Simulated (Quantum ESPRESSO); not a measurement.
# Angle-resolved view of monolayer H-NiS2, part 4 of 8

How far below the vacuum do the levels of monolayer H-NiS2 lie, and where along the normal do they sit?

Quantum ESPRESSO 7.5; DFT, PBEsol, plane waves, ultrasoft GBRV pseudopotentials, scalar-relativistic.

So far. Step 2 (The crystal that the slab is cut from): At this lattice the functional leaves a pressure of -4.8 GPa, which narrows the bands against the functional's own equilibrium. The starting moments died away, so the state found is non-magnetic.

## (6) Projected DOS and spectra

projwfc.x splits the states by atom and shell, which the spectra need, since each shell has its own cross section.

projwfc.in reads:

```
&projwfc
  prefix = 'pes'
  outdir = './tmp'
  filpdos = 'pes'
  ngauss = 0
  degauss = 0.01102
  DeltaE = 0.05
  Emin = -30.03
  Emax = 11.97
/
```

Started as:

```bash
$ OMP_NUM_THREADS=1 mpirun -n 8 projwfc.x -in projwfc.in > projwfc.out
```

The log of the run:

```text
[banner, memory and clock lines left out]
Program PROJWFC v.7.5 starts

          URL

     ./tmp/pes.save/

     IMPORTANT: XC functional enforced from input :
     Exchange-correlation= PBESOL
                           (   1   4  10   8   0   0   0)
     Any further DFT definition will be discarded
     Please, verify this is what you really want

     Check: negative core charge=   -0.000004

     negative rho (up, down):  4.209E-04 4.209E-04

     Gaussian broadening (read from input): ngauss,degauss=   0    0.011020

     Calling projwave ....
     one sub-group per band group will be used

     linear algebra parallelized on   4 procs

  Problem Sizes
  natomwfc =           21
  nx       =           11
  nbnd     =           24
  nkstot   =           38
  npwx     =          661
  nkb      =           54

     Atomic states used for projection
     (read from pseudopotential files):

     state #   1: atom   1 (S  ), wfc  1 (l=0 m= 1)
     state #   2: atom   1 (S  ), wfc  2 (l=1 m= 1)
     state #   3: atom   1 (S  ), wfc  2 (l=1 m= 2)
     state #   4: atom   1 (S  ), wfc  2 (l=1 m= 3)
     state #   5: atom   2 (Ni ), wfc  1 (l=0 m= 1)
     state #   6: atom   2 (Ni ), wfc  2 (l=1 m= 1)
     state #   7: atom   2 (Ni ), wfc  2 (l=1 m= 2)
     state #   8: atom   2 (Ni ), wfc  2 (l=1 m= 3)
     state #   9: atom   2 (Ni ), wfc  3 (l=2 m= 1)
     state #  10: atom   2 (Ni ), wfc  3 (l=2 m= 2)
     state #  11: atom   2 (Ni ), wfc  3 (l=2 m= 3)
     state #  12: atom   2 (Ni ), wfc  3 (l=2 m= 4)
     state #  13: atom   2 (Ni ), wfc  3 (l=2 m= 5)
     state #  14: atom   2 (Ni ), wfc  4 (l=0 m= 1)
     state #  15: atom   2 (Ni ), wfc  5 (l=1 m= 1)
     state #  16: atom   2 (Ni ), wfc  5 (l=1 m= 2)
     state #  17: atom   2 (Ni ), wfc  5 (l=1 m= 3)
     state #  18: atom   3 (S  ), wfc  1 (l=0 m= 1)
     state #  19: atom   3 (S  ), wfc  2 (l=1 m= 1)
     state #  20: atom   3 (S  ), wfc  2 (l=1 m= 2)
     state #  21: atom   3 (S  ), wfc  2 (l=1 m= 3)

 k =   0.0000000000  0.0000000000  0.0000000000
==== e(   1) =  -103.75493 eV ====
     psi = 0.991*[#   5]+0.003*[#   2]+0.003*[#  19]+0.001*[#   1]+0.001*[#  18]

    |psi|^2 = 1.000
==== e(   2) =   -64.68425 eV ====
     psi = 0.999*[#   6]
    |psi|^2 = 1.000
==== e(   3) =   -64.14030 eV ====
     psi = 0.499*[#   7]+0.499*[#   8]
    |psi|^2 = 1.000
==== e(   4) =   -64.14030 eV ====
     psi = 0.499*[#   7]+0.499*[#   8]
    |psi|^2 = 1.000
==== e(   5) =   -17.29354 eV ====
     psi = 0.340*[#   1]+0.340*[#  18]+0.209*[#  14]+0.050*[#   2]+0.050*[#  19]
          +0.005*[#   5]+0.004*[#   9]
    |psi|^2 = 0.997
==== e(   6) =   -13.13434 eV ====
     psi = 0.347*[#   1]+0.347*[#  18]+0.256*[#  15]+0.024*[#   2]+0.024*[#  19]

    |psi|^2 = 0.999
==== e(   7) =    -6.92654 eV ====
     psi = 0.371*[#   2]+0.371*[#  19]+0.126*[#   9]+0.055*[#   1]+0.055*[#  18]
          +0.005*[#  14]+0.003*[#   5]
    |psi|^2 = 0.986
==== e(   8) =    -5.44373 eV ====
     psi = 0.223*[#  12]+0.223*[#  13]+0.127*[#   3]+0.127*[#   4]+0.127*[#  20]
          +0.127*[#  21]+0.011*[#  16]+0.011*[#  17]
    |psi|^2 = 0.976
==== e(   9) =    -5.44373 eV ====
     psi = 0.223*[#  12]+0.223*[#  13]+0.127*[#   3]+0.127*[#   4]+0.127*[#  20]
          +0.127*[#  21]+0.011*[#  16]+0.011*[#  17]
    |psi|^2 = 0.976
==== e(  10) =    -3.71637 eV ====
     psi = 0.378*[#  10]+0.378*[#  11]+0.057*[#   3]+0.057*[#   4]+0.057*[#  20]
          +0.057*[#  21]
    |psi|^2 = 0.984
==== e(  11) =    -3.71637 eV ====
     psi = 0.378*[#  10]+0.378*[#  11]+0.057*[#   3]+0.057*[#   4]+0.057*[#  20]
          +0.057*[#  21]
    |psi|^2 = 0.984
==== e(  12) =    -1.94137 eV ====
     psi = 0.844*[#   9]+0.061*[#   2]+0.061*[#  19]+0.010*[#  14]+0.007*[#   1]
          +0.007*[#  18]
    |psi|^2 = 0.990
==== e(  13) =    -0.20301 eV ====
     psi = 0.453*[#   2]+0.453*[#  19]+0.015*[#   1]+0.015*[#  18]+0.013*[#  15]

    |psi|^2 = 0.949
==== e(  14) =     0.11852 eV ====
     psi = 0.261*[#  12]+0.261*[#  13]+0.100*[#   3]+0.100*[#   4]+0.100*[#  20]
          +0.100*[#  21]+0.035*[#  16]+0.035*[#  17]
    |psi|^2 = 0.995
==== e(  15) =     0.11852 eV ====
     psi = 0.261*[#  12]+0.261*[#  13]+0.100*[#   3]+0.100*[#   4]+0.100*[#  20]
          +0.100*[#  21]+0.035*[#  16]+0.035*[#  17]
    |psi|^2 = 0.995
==== e(  16) =     0.31252 eV ====
     psi = 0.193*[#   3]+0.193*[#   4]+0.193*[#  20]+0.193*[#  21]+0.110*[#  10]
          +0.110*[#  11]
    |psi|^2 = 0.990
[...]
psi = 0.193*[#   3]+0.193*[#   4]+0.193*[#  20]+0.193*[#  21]+0.110*[#  10]
          +0.110*[#  11]
[...]
psi = 0.606*[#  14]+0.073*[#   1]+0.073*[#  18]+0.014*[#   9]+0.003*[#   2]
          +0.003*[#  19]
[...]
psi = 0.009*[#  14]+0.001*[#   1]+0.001*[#  18]
[...]
psi = 0.037*[#  15]+0.008*[#   2]+0.008*[#  19]+0.003*[#   1]+0.003*[#  18]

[...]
+0.017*[#  21]+0.007*[#  12]+0.007*[#  13]
[...]
+0.017*[#  21]+0.007*[#  12]+0.007*[#  13]
[...]
k =   0.0000000000  0.0962250449  0.0000000000
[...]
psi = 0.999*[#   6]
[...]
psi = 0.499*[#   7]+0.499*[#   8]
[...]
psi = 0.499*[#   7]+0.499*[#   8]
[...]
+0.010*[#  16]+0.010*[#  17]+0.004*[#   5]+0.004*[#   9]
[...]
+0.001*[#  10]+0.001*[#  11]
[...]
+0.006*[#  14]+0.004*[#  12]+0.004*[#  13]+0.004*[#   3]+0.004*[#   4]
          +0.004*[#  20]+0.004*[#  21]+0.002*[#   5]
[...]
+0.128*[#  21]+0.015*[#  14]+0.012*[#  16]+0.012*[#  17]+0.007*[#   1]
          +0.007*[#  18]+0.006*[#   2]+0.006*[#  19]+0.006*[#   9]
[...]
+0.128*[#  21]+0.015*[#  16]+0.015*[#  17]
[...]
+0.063*[#  21]+0.005*[#  15]+0.002*[#   2]+0.002*[#  19]
[...]
+0.061*[#  21]
[...]
+0.008*[#  18]+0.003*[#  12]+0.003*[#  13]+0.001*[#   3]+0.001*[#   4]
          +0.001*[#  20]+0.001*[#  21]
[...]
+0.060*[#  21]+0.029*[#  15]+0.027*[#  10]+0.027*[#  11]+0.003*[#   1]
          +0.003*[#  18]
[...]
+0.079*[#  21]+0.030*[#  16]+0.030*[#  17]+0.027*[#  14]+0.016*[#   9]
          +0.005*[#   1]+0.005*[#  18]+0.002*[#   2]+0.002*[#  19]
[...]
+0.095*[#  21]+0.040*[#  16]+0.040*[#  17]
[...]
+0.117*[#  21]+0.098*[#  10]+0.098*[#  11]+0.021*[#   1]+0.021*[#  18]
          +0.002*[#  15]
[...]
+0.001*[#  12]+0.001*[#  13]
[...]
+0.003*[#   2]+0.003*[#  19]
[...]
k =   0.0000000000  0.4811252245  0.0000000000
[...]
psi = 0.998*[#   6]
[...]
psi = 0.498*[#   7]+0.498*[#   8]
[...]
psi = 0.499*[#   7]+0.499*[#   8]
[...]
+0.021*[#   2]+0.021*[#  19]
[...]
+0.001*[#   1]+0.001*[#  18]
[...]
k =   0.0000000000 -0.5773502694  0.0000000000
[...]
psi = 0.998*[#   6]
[...]
psi = 0.498*[#   7]+0.498*[#   8]
[...]
psi = 0.499*[#   7]+0.499*[#   8]
[...]
+0.021*[#   2]+0.021*[#  19]
[...]
psi = 0.018*[#  15]+0.002*[#  10]+0.002*[#  11]
[...]
psi = 0.001*[#   2]+0.001*[#  19]
[...]
k =   0.0833333333  0.1443375675  0.0000000000
[...]
psi = 0.989*[#   5]+0.003*[#   2]+0.003*[#  19]
[...]
psi = 0.999*[#   6]
[...]
psi = 0.499*[#   7]+0.499*[#   8]
[...]
psi = 0.023*[#  15]+0.008*[#   2]+0.008*[#  19]
[...]
k =   0.0833333333  0.2405626124  0.0000000000
[...]
psi = 0.999*[#   6]
[...]
k =   0.0833333333  0.3367876573  0.0000000000
[...]
psi = 0.998*[#   6]
[...]
k =   0.0833333333  0.4330127022  0.0000000000
[...]
psi = 0.998*[#   6]
[...]
k =   0.0833333333  0.5292377471  0.0000000000
[...]
psi = 0.998*[#   6]
[...]
k =   0.1666666667  0.2886751350  0.0000000000
[...]
psi = 0.998*[#   6]
[...]
k =   0.1666666667  0.3849001799  0.0000000000
[...]
psi = 0.998*[#   6]
[...]
k =   0.1666666667  0.4811252248  0.0000000000
[...]
psi = 0.998*[#   6]
[...]
k =   0.1666666667  0.5773502697  0.0000000000
[...]
psi = 0.998*[#   6]
[...]
k =   0.2500000000  0.4330127025  0.0000000000
[...]
psi = 0.998*[#   6]
[...]
k =   0.2500000000  0.5292377474  0.0000000000
[...]
psi = 0.998*[#   6]
[...]
k =   0.3333333333  0.5773502700  0.0000000000
[...]
psi = 0.998*[#   6]
[...]
psi = 0.968*[#   9]
[...]
psi = 0.004*[#  16]+0.004*[#  17]+0.001*[#   2]+0.001*[#  19]
[...]
k =   0.0000000000  0.0000000000  0.0000000000
[...]
psi = 0.999*[#   6]
[...]
psi = 0.009*[#  14]+0.001*[#   1]+0.001*[#  18]
[...]
k =   0.0000000000  0.0962250449  0.0000000000
[...]
psi = 0.999*[#   6]
[...]
psi = 0.499*[#   7]+0.499*[#   8]
[...]
psi = 0.499*[#   7]+0.499*[#   8]
[...]
+0.001*[#  20]+0.001*[#  21]
[...]
+0.002*[#   2]+0.002*[#  19]
[...]
+0.001*[#   2]+0.001*[#  19]
[...]
+0.001*[#   2]+0.001*[#  19]
[...]
k =   0.0000000000  0.1924500898  0.0000000000
[...]
psi = 0.988*[#   5]+0.003*[#   2]+0.003*[#  19]
[...]
psi = 0.999*[#   6]
[...]
psi = 0.499*[#   7]+0.499*[#   8]
[...]
psi = 0.499*[#   7]+0.499*[#   8]
[...]
+0.004*[#  10]+0.004*[#  11]
[...]
+0.082*[#  21]+0.045*[#  16]+0.045*[#  17]
[...]
psi = 0.021*[#  15]+0.008*[#   2]+0.008*[#  19]
[...]
+0.003*[#  18]+0.002*[#   5]+0.002*[#   9]
[...]
+0.004*[#  20]+0.004*[#  21]+0.003*[#   2]+0.003*[#  19]
[...]
+0.029*[#  21]+0.005*[#  12]+0.005*[#  13]
[...]
k =   0.0000000000  0.2886751347  0.0000000000
[...]
+0.002*[#  20]+0.002*[#  21]
[...]
psi = 0.999*[#   6]
[...]
psi = 0.499*[#   7]+0.499*[#   8]
[...]
psi = 0.499*[#   7]+0.499*[#   8]
[...]
+0.016*[#  16]+0.016*[#  17]+0.001*[#   1]+0.001*[#  18]
[...]
+0.139*[#  21]+0.043*[#  16]+0.043*[#  17]
[...]
+0.008*[#   1]+0.008*[#  18]+0.004*[#  16]+0.004*[#  17]
[...]
+0.020*[#   2]+0.020*[#  19]
[...]
+0.066*[#  21]+0.044*[#  16]+0.044*[#  17]
[...]
+0.001*[#   3]+0.001*[#   4]+0.001*[#  20]+0.001*[#  21]
[...]
+0.007*[#  20]+0.007*[#  21]+0.002*[#   1]+0.002*[#  18]
[...]
+0.002*[#   2]+0.002*[#  19]+0.001*[#   9]
[...]
+0.002*[#  11]
[...]
+0.003*[#  19]
[...]
k =   0.0000000000  0.3849001796  0.0000000000
[...]
+0.001*[#   2]+0.001*[#  19]
[...]
psi = 0.998*[#   6]
[...]
psi = 0.499*[#   7]+0.499*[#   8]
[...]
psi = 0.499*[#   7]+0.499*[#   8]
[...]
+0.002*[#  21]
[...]
+0.048*[#  12]+0.048*[#  13]+0.033*[#  16]+0.033*[#  17]+0.024*[#   2]
          +0.024*[#  19]+0.003*[#   5]+0.002*[#   1]+0.002*[#  18]
[...]
+0.011*[#  14]+0.007*[#   3]+0.007*[#   4]+0.007*[#  20]+0.007*[#  21]
          +0.005*[#  16]+0.005*[#  17]+0.003*[#  12]+0.003*[#  13]+0.001*[#   5]

[...]
+0.131*[#  13]+0.063*[#  16]+0.063*[#  17]
[...]
==== e(  10) =    -4.66329 eV ====
     psi = 0.150*[#  10]+0.150*[#  11]+0.143*[#   3]+0.143*[#   4]+0.143*[#  20]
          +0.143*[#  21]+0.099*[#  15]+0.006*[#   2]+0.006*[#  19]+0.005*[#   1]
          +0.005*[#  18]
    |psi|^2 = 0.995
==== e(  11) =    -4.29426 eV ====
     psi = 0.319*[#  10]+0.319*[#  11]+0.089*[#   3]+0.089*[#   4]+0.089*[#  20]
          +0.089*[#  21]
    |psi|^2 = 0.993
==== e(  12) =    -2.65710 eV ====
     psi = 0.650*[#   9]+0.109*[#  12]+0.109*[#  13]+0.019*[#   2]+0.019*[#  19]
          +0.018*[#  14]+0.006*[#   3]+0.006*[#   4]+0.006*[#  20]+0.006*[#  21]
          +0.006*[#  16]+0.006*[#  17]+0.005*[#   1]+0.005*[#  18]
    |psi|^2 = 0.969
==== e(  13) =    -1.79928 eV ====
     psi = 0.261*[#  10]+0.261*[#  11]+0.082*[#   2]+0.082*[#  19]+0.057*[#   3]
          +0.057*[#   4]+0.057*[#  20]+0.057*[#  21]+0.053*[#  15]+0.012*[#   1]
          +0.012*[#  18]
    |psi|^2 = 0.990
==== e(  14) =    -1.75597 eV ====
     psi = 0.292*[#  12]+0.292*[#  13]+0.240*[#   9]+0.028*[#   2]+0.028*[#  19]
          +0.025*[#  16]+0.025*[#  17]+0.022*[#  14]+0.007*[#   3]+0.007*[#   4]
          +0.007*[#  20]+0.007*[#  21]+0.001*[#   1]+0.001*[#  18]
    |psi|^2 = 0.985
==== e(  15) =    -1.39407 eV ====
     psi = 0.358*[#  12]+0.358*[#  13]+0.050*[#   3]+0.050*[#   4]+0.050*[#  20]
          +0.050*[#  21]+0.036*[#  16]+0.036*[#  17]
    |psi|^2 = 0.990
==== e(  16) =     0.66753 eV ====
     psi = 0.175*[#  10]+0.175*[#  11]+0.161*[#   3]+0.161*[#   4]+0.161*[#  20]
          +0.161*[#  21]
    |psi|^2 = 0.994
==== e(  17) =     1.21643 eV ====
     psi = 0.369*[#   2]+0.369*[#  19]+0.063*[#  10]+0.063*[#  11]+0.032*[#   1]
          +0.032*[#  18]+0.006*[#  15]+0.005*[#   3]+0.005*[#   4]+0.005*[#  20]
          +0.005*[#  21]
    |psi|^2 = 0.953
==== e(  18) =     3.98204 eV
```

It took 1 s on 8 MPI ranks of Arm Neoverse V2, shared host.

Numbers from this step:

```yaml
zero_of_energy: Fermi level
share_of_occupied_states_in_no_projected_shell: 0.0115 of the occupied states in the window
dos_at_the_fermi_level: 1.385 states/eV/cell
```

The DOS has structure finer than the step of the table below, so its rows give means over 1 eV, whole bins alone (the curve runs from -19.1 to 6.18 eV). Peaks (eV: height): total -5.2: 4.88, -4.1: 4.74, -2.7: 4.61, 4.8: 4.83; Ni 3d -5.2: 1.49, -4.1: 2.2, -2.7: 4.14, -1.5: 3.33; S 3p -5.8: 3.01, -5.2: 2.86, -4.1: 2.14, 0.4: 2.56; S 3s -16.2: 1.93, -12.2: 2.75, -5.9: 0.452; Ni 4p -16.2: 0.594, -5.1: 0.476, 4.8: 0.484, 5.6: 0.436.

DOS against E, zero at the Fermi level; means over each step; values in states/eV/cell:

```
E (eV)    total    Ni 3d     S 3p     S 3s    Ni 4p    Ni 4s
   -18  0.00105   4.9e-6   1.1e-4   7.1e-4   1.5e-5   2.1e-4
   -17    0.825  0.00800   0.0860    0.539   0.0880    0.101
   -16     1.17   0.0226    0.112    0.767    0.232   0.0362
   -15        0        0        0        0        0        0
   -14   2.1e-5        0        0   1.4e-5   5.1e-6        0
   -13    0.790   0.0140   0.0400    0.602    0.133        0
   -12     1.21   0.0531   0.0553     1.04   0.0557        0
   -11        0        0        0        0        0        0
   -10        0        0        0        0        0        0
    -9        0        0        0        0        0        0
    -8    0.708   0.0240    0.480  0.00110   0.0656    0.127
    -7     1.31    0.140    0.920   0.0266   0.0683    0.137
    -6     2.35    0.276     1.65    0.228    0.111   0.0541
    -5     3.05    0.883     1.80   0.0277    0.280   0.0170
    -4     2.58     1.31     1.09  0.00441    0.155        0
    -3     1.76     1.58   0.0748   0.0111   0.0236   0.0177
    -2     3.71     2.80    0.643   0.0427    0.140   0.0369
    -1     2.06     1.37    0.528   0.0122    0.113   0.0119
     0     1.99    0.714     1.17   0.0211   0.0348  0.00273
     1     1.51    0.376     1.05   0.0446  0.00335        0
     2    0.981    0.138    0.743   0.0693   7.9e-4   6.9e-4
     3    0.180  0.00126  0.00338   0.0132  0.00558   0.0527
     4     1.73   0.0373   0.0771   0.0841    0.183    0.331
     5     2.83   0.0497    0.196   0.0581    0.284    0.198
```

Sums over each group's atoms; a table of it gives point samples, which can step over narrow peaks. DOS of the group against E, zero at the Fermi level; values in states/eV:

```
E (eV)  layer 2: Ni 3d  layer 1: S 3p  layer 3: S 3p  layer 2: Ni 4p  layer 1: S 3s  layer 3: S 3s  layer 2: Ni 4s
   -18               0              0              0               0              0              0               0
   -17         0.00681         0.0485         0.0485          0.0716          0.303          0.303           0.138
   -16          0.0258         0.0569         0.0569           0.260          0.401          0.401          0.0204
   -15               0              0              0               0              0              0               0
   -14               0              0              0               0              0              0               0
   -13         0.00703         0.0207         0.0207           0.175          0.298          0.298               0
   -12          0.0498         0.0220         0.0220          0.0225          0.448          0.448               0
   -11               0              0              0               0              0              0               0
   -10               0              0              0               0              0              0               0
    -9               0              0              0               0              0              0               0
    -8          0.0121          0.181          0.181          0.0515         2.5e-4         2.5e-4          0.0996
    -7           0.179          0.463          0.463          0.0406         0.0163         0.0163           0.106
    -6           0.363           1.19           1.19           0.132          0.185          0.185          0.0897
    -5           0.938           1.07           1.07           0.390        0.00779        0.00779          0.0142
    -4            1.90          0.867          0.867           0.295        0.00269        0.00269               0
    -3            1.08         0.0176         0.0176          0.0155        0.00281        0.00281         0.00938
    -2            2.79          0.391          0.391           0.155         0.0278         0.0278          0.0387
    -1            1.02          0.252          0.252           0.109        0.00657        0.00657          0.0117
     0           0.641          0.408          0.408          0.0326        0.00644        0.00644         0.00283
     1           0.175          0.315          0.315         0.00189         0.0190         0.0190               0
     2           0.157          0.432          0.432          3.1e-4         0.0409         0.0409               0
     3         0.00175        0.00253        0.00253         0.00857        0.00941        0.00941          0.0753
     4          0.0469         0.0384         0.0384           0.219         0.0529         0.0529           0.391
     5          0.0581          0.132          0.132           0.325         0.0225         0.0225           0.170
     6          0.0243         0.0670         0.0670           0.284         0.0118         0.0118           0.138
```

This run's widths, added to any smearing of the DOS itself: Gaussian 0.15 eV, Lorentzian 0.1 eV plus 0.05 an eV of depth. Intensity against binding energy, zero at the Fermi level; values in % of the maximum within 13 eV:

```
binding energy (eV)  21.2 eV  60 eV  100 eV  1486.7 eV  5950 eV
                 -1     1.21   1.05    1.05       1.23    0.630
                  0     16.3   11.1    11.0       12.7     5.20
                  1     41.1   39.9    39.9       42.4     15.6
                  2     77.7   90.1    90.0       93.2     34.1
                  3     31.1   43.4    43.4       43.1     14.1
                  4     78.8   55.5    55.4       62.7     24.0
                  5     85.6   38.6    38.4       51.5     26.1
                  6     73.3   22.6    22.2       43.8     41.0
                  7     36.9   10.7    10.5       19.7     18.0
                  8     17.9   4.15    4.07       9.38     10.8
                  9     2.71   1.03   0.996       2.46     3.20
                 10     1.25  0.754   0.714       2.52     4.09
                 11    0.754   1.09   0.989       5.33     9.96
                 12        -   5.97    5.26       35.9     70.3
                 13        -   4.16    3.64       26.7     52.6
                 14        -  0.997   0.885       5.83     11.3
                 15        -   1.02   0.908       6.13     11.9
                 16        -   4.13    3.62       26.5     52.2
                 17        -   3.40    2.96       22.6     45.5
                 18        -  0.809   0.712       5.11     10.2
                 19        -  0.331   0.296       1.90     3.72
```

(Part 4 of 8 ends here.)

[Logs are printed without paths, hosts, clocks, repeated set-up lines and the standing remarks that a program may print on its own settings, such as how far it seeks lower states.]

[Hosts, paths, dates, database ids (printed as entryN), source tags and the programs' standing remarks are cut or masked in the printed files.]

[Maps of the electrostatic potential energy from the unnamed code leave out the sawtooth potential of an applied field or a dipole correction, so their vacuum need not be flat; work functions include it.]
